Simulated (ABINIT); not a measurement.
Al2O3 (R-3), treated twice.

It takes space group R-3 (No. 148, trigonal). Conventional cell: a = 4.798 Å, b = 4.798 Å, c = 13.388 Å, α = 90.00°, β = 90.00°, γ = 120.00°. Nearest to Al lie 6 O at 1.91 Å. Nearest to Al lie 6 O at 1.92 Å. Nearest to Al lie 6 O at 1.83 to 2.00 Å. Nearest to O lie 4 Al at 1.83 to 2.00 Å. Farther neighbours and most contacts between anions are not listed.

```
Al O
1.0
     2.39880    1.38495    4.46271
    -2.39880    1.38495    4.46271
     0.00000   -2.76990    4.46271
Al O
4 6
Direct
  0.00000 0.00000 0.00000
  0.50000 0.50000 0.50000
  0.69320 0.69320 0.69320
  0.30680 0.30680 0.30680
  0.39604 0.10797 0.72036
  0.89203 0.27964 0.60396
  0.27964 0.60396 0.89203
  0.72036 0.39604 0.10797
  0.10797 0.72036 0.39604
  0.60396 0.89203 0.27964
```

The cell and positions are those that the Materials Project relaxed with its own functionals (PBE, PBE+U or r2SCAN), kept fixed. This is not the form that Al2O3 usually takes at ambient conditions.

The first (ABINIT, G0W0 on LDA, norm-conserving files, 4×4×4 mesh, 63 bands, screening to 50.3 eV, Godby-Needs plasmon pole) moved the gap on the mesh from 6.03 eV to 8.68 eV.

What gap does the second give (ABINIT, G0W0 on LDA, norm-conserving files, 4×4×4 mesh, 87 bands, screening to 68.6 eV, Godby-Needs plasmon pole)?

8.48 eV, that is −0.20 eV from the first. More bands and a higher cutoff deepen the correlation part, unequally for the two edges.

Measured cost of this study's runs, whether or not they are used above (ABINIT, LDA, Al2O3, 10 atoms, cutoff 36 Ha), all on 4 MPI ranks of Arm Neoverse V2, shared host:

| run | k-mesh | bands | screening cutoff | frequencies | wall time |
| --- | --- | --- | --- | --- | --- |
| SCF | 6×6×6 | – | – | – | 1.8 min |
| states at fixed density | 4×4×4 | 376 | – | – | 9.8 min |
| screening | 4×4×4 | 63 | 1.9 Ha | plasmon pole | 2.4 min |
| G0W0 self-energy | 4×4×4 | 63 | 1.9 Ha | plasmon pole | 16 s |
| screening | 4×4×4 | 87 | 2.5 Ha | plasmon pole | 3.8 min |
| G0W0 self-energy | 4×4×4 | 87 | 2.5 Ha | plasmon pole | 21 s |

Each time is that of one step. Some steps read the files of earlier runs, which need not all be listed here.

[Paths, hosts, dates, memory and timing lines, banners, echoed tables and standing remarks are left out of the program output.]

[Logs are printed without paths, hosts, clocks, repeated set-up lines and the standing remarks that a program may print on its own settings, such as how far it seeks lower states.]

[Runs of the session that timed out or met a known fault of the program may be left out.]

[Hosts, paths, dates, database ids (printed as entryN), source tags and the programs' standing remarks are cut or masked in the printed files.]

[G0W0 gaps are taken among the corrected bands and points alone; a level outside them can change the order at an edge.]

[Where the unnamed code stands beside ABINIT at settings called matched, ABINIT's density can come from a denser mesh and the files from another edition; pairs whose starting gaps differed by over 0.03 eV were left out, so agreement reads better than it is.]
